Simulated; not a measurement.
# Charge state −1 of V_O (site 1) in Ba2ZrO4 (I4/mmm), part 3 of 3

How does the lattice of Ba2ZrO4 (I4/mmm) respond to V_O (site 1) at charge −1, and which states lie at the filling edge? The model is a cell of 28 host atoms with 1 O taken out.

Plane-wave PAW DFT, PBEsol; relaxation and single points of a defect supercell at fixed charge in a uniform background.

So far. Step 3 (Single point on the relaxed structure): Under PBEsol at the first k-point of a 2×2×2 shifted mesh, the highest filled state is spin up, spread over 12 of 27 atoms, and the lowest empty one, 0.24 eV above it, is spin up, spread over 21 of 27 atoms.

### 7. Single point

Level of this step: plane-wave PAW DFT, PBEsol; single point of a charged defect supercell on the structure relaxed with PBEsol; PAW set soft_1.

The input, qm1_M1.s4/input.yaml:

```yaml
crystal:
  checkpoint: "../qm1_M1.relax.run"
  host: checkpoint
total_charge: -1
basis:
  ecutwfc: 420
  xc_grid: 2
hamiltonian:
  xc: pbesol
  pseudopotentials: { kind: paw, paw: { folder: soft_1 }, xc_functional: pbe }
kpoints:
  mp_grid: { grid: [2, 2, 2], shift: [0.5, 0.5, 0.5] }
magnetization:
  spin_polarized: true
  initial_magnetization: 1
  spin_locking: { lock_magnetization: hard }
scf:
  occupations: { method: fixed }
  max_iter: 80
  convergence: { dr2_threshold: 0.01 }
output:
  forces: true
  eigenvalues: true
  charged_corrections:
    epsilon: [4.51, 4.51, 4.67]
    static_epsilon: [57.83, 57.83, 21.31]
    defect_position: [0.420854, 0.420854, 0.683417]
checkpoint:
  write: "../qm1_M1.s4.run"
  compress: false
  write_wavefunctions: false
  write_every: 100000
```

Run with:

```bash
$ dft run input.yaml --threads 4 --pin off --max-ram 15073MiB --backend cpu --events-out ev --progress --plain --runs-dir out
```

Numbers of over 12 decimals in the logs are rounded to 6 here.

The program printed:

```text
[...]
Warning: scf.convergence.dr2_threshold = 1e-2 eV is looser than this run's default, which is 1e-7 eV or tighter. The error in the forces grows as the threshold's square root, so leave the key out unless less accurate forces are enough
[...]
Crystal: 27 atoms, lattice volume = 463.863 Å³
Basis set: ecut = 420 eV, 9053 PW (Γ), exchange–correlation on 120×120×100 points (8 copies of the dense FFT grid, shifted against one another)
Bands: 137, of which v1, the nominal top of the filled ones, is band 110 counted from 1 (109 counted from 0)
Symmetry: 1 space group operations
[...]
k-points: 4 of 8 (time reversal used)
[...]
Starting moments: Σ|m| = 1 μB on 27 of 27 sites
[...]
E sigma→0 (E₀):  -71861.265931 eV
Fermi energy:    12.551548 (↑ 12.551548, ↓ 12.062003) eV
[...]
--- Forces (eV/Å), atoms counted from 1 ---
  atom   1  Ba    -0.00239249    -0.00205945    -0.01138452
  atom   2  Ba    -0.00097266    -0.00371977     0.01822835
  [... 5 atoms left out ...]
  atom   8  Ba     0.00397391     0.00236063     0.01109097
  [... 3 atoms left out ...]
  atom  12  O      0.00129843     0.00159690    -0.00067049
  [... 2 atoms left out ...]
  atom  15  Ba     0.00199823     0.00595146     0.00966721
  [... 4 atoms left out ...]
  atom  20  O      0.00396894     0.00185403     0.00001205
  [... 1 atom left out ...]
  atom  22  Ba    -0.00105151    -0.00091093     0.00475805
  atom  23  Zr    -0.00522876    -0.00821291     0.01562322
  [... 2 atoms left out ...]
  atom  26  O      0.00012560     0.00422923    -0.00037514
  atom  27  O      0.00368986     0.00056987     0.00026026
  max |Σ_I F_I| component: 6.31e-3 eV/Å
[...]
--- Band table (eV; the first three rows and the last of 8) ---
[...]
[... further k-points left out ...]
[key lines of the parts left out:]
SCF converged after 8 iterations
Magnetization: 1.0000 μB (110.0000 up, 109.0000 down)
Free energy (F): -71861.265931 eV
```

Run time: 19 s. Hardware: 4 threads of AMD EPYC 9R14 (Zen 4), shared host; peak memory 1.6 GiB.

The largest moments in the atoms' spheres: Zr3 0.08, Zr9 0.08, Zr16 0.08, Zr23 0.07, Ba1 0.01, Ba22 0.01 μB.

### 8. A series in smearing width

qm1_M1.s3/input.yaml, as its differences from qm1_M1.s4/input.yaml of step 7:

```diff
@@ -17,5 +17,4 @@
 scf:
-  occupations: { method: fixed }
+  occupations: { method: fermi_dirac, width: 0.002 }
   max_iter: 80
-  convergence: { dr2_threshold: 0.01 }
 output:
@@ -28,3 +27,3 @@
 checkpoint:
-  write: "../qm1_M1.s4.run"
+  write: "../qm1_M1.s3.run"
   compress: false
```

Single points on the same structure, on AMD EPYC 9R14 (Zen 4), shared host:

| setting | threads | energy less the last (eV) | largest force (eV/Å) | SCF cycles | time | peak memory (GiB) |
| --- | --- | --- | --- | --- | --- | --- |
| 0.002 | 4 | 0.0917 | 0.009 | 13 | 21 s | 1.7 |
| 0.1 | 4 | 0.0000 | 0.170 | 15 | 23 s | 1.7 |

From the caveats of place-levels on the PBEsol run of this state at a 2×2×2 shifted mesh, each cut to its opening words:

- charge −1 (1 μB): it parts from the run at its places by a charge that spreads by about 3.2 Å along one vector (1.4 Å or more is wide), by its potential at epsilon [4.51, 4.51, [...]
- charge −1 (1 μB): a band-filling correction moves a carrier to the host's band edge, which changes its energy by -0.614 eV
- charge −1 (1 μB): its alignment with the host at atomic sites is doubtful: the mean over the far sites moves by -0.0786 eV from their farther parts to their nearer, more than [...]
- charge −1 (1 μB): the far atoms show a dipole or second moment of the defect's charge, for which the correction takes or leaves out 0.276 eV: further moments aren't read, and [...]
- charge −1 (1 μB): flagged: stability check not made

### 9. What came out

| Item | Value |
| --- | --- |
| charge | −1 |
| total moment | 1.00 μB, locked in the input |
| energy gained in the first finished relaxation of this state as set up | 0.49 eV, from the randomly displaced start |
| largest displacement from the ideal sites | 0.14 Å |
| atoms nearest to the centre | Zr 2.24, Ba 2.72, O 2.92, O 2.94, O 2.96, Ba 2.99, O 2.99, Ba 3.00, Ba 3.00, Ba 3.01 Å |
| highest filled state at the first k-point | spin up, spread over 12 of 27 atoms |
| lowest empty state at the first k-point | 0.24 eV above it, spin up, spread over 21 of 27 atoms |

In words: At charge −1 the cell relaxes by 0.49 eV from its start (a figure that depends in part on that start) in its first finished relaxation; after the last one (PBEsol) atoms stand up to 0.14 Å from the ideal sites; at the first k-point the highest filled state is spread over 12 of 27 atoms and the lowest empty one lies 0.24 eV above it. place-levels (PBEsol) holds charge −1 at 1 μB, and puts (0/−1) at 3.06 eV (with band filling) (no change of the lowest state) above the valence top, with a gap of 3.00 eV. The energy fell by 0.491 eV from the randomly displaced start; against the sites as typed, Ba1 ends farthest off, by 0.14 Å, once the mean shift is taken out. Against a neutral run at the same places, place-levels reads the difference in charge as wide (3.16 Å where it is widest against the cell, wide from 1.38 Å); the carrier so read can be that of either run. Under PBEsol at a 2×2×2 shifted mesh, the place-levels run that reads this state adds a band-filling term of -0.61 eV, which it does where it finds carriers beyond a band edge of the host. Under PBEsol the spin or a carrier reads as spread out; as far as it is, those hyperfine couplings shrink as the cell grows and aren't those of a centre alone. Under PBEsol at a 2×2×2 shifted mesh, the place-levels run that reads this state adds a band-filling term of -0.63 eV, which it does where it finds carriers beyond a band edge of the host. What this leaves open: the images are only 7.3 Å apart; the static dielectric constant is over ten times the electronic one, which points to a soft mode and may be far too large; PBEsol makes the gap too small and tends to spread out bound carriers; spin–orbit coupling, which can matter with heavy atoms, is left out.

[Logs are printed without paths, hosts, clocks, repeated set-up lines and the standing remarks that a program may print on its own settings, such as how far it seeks lower states.]

[Hosts, paths, dates, database ids (printed as entryN), source tags and the programs' standing remarks are cut or masked in the printed files.]

[A defect's name tells the site on which it was built; relaxed atoms can leave that site.]

[For some hosts the program warned that the k-mesh of the response run may be too coarse for force constants and the static dielectric constant; such warnings are not shown here.]
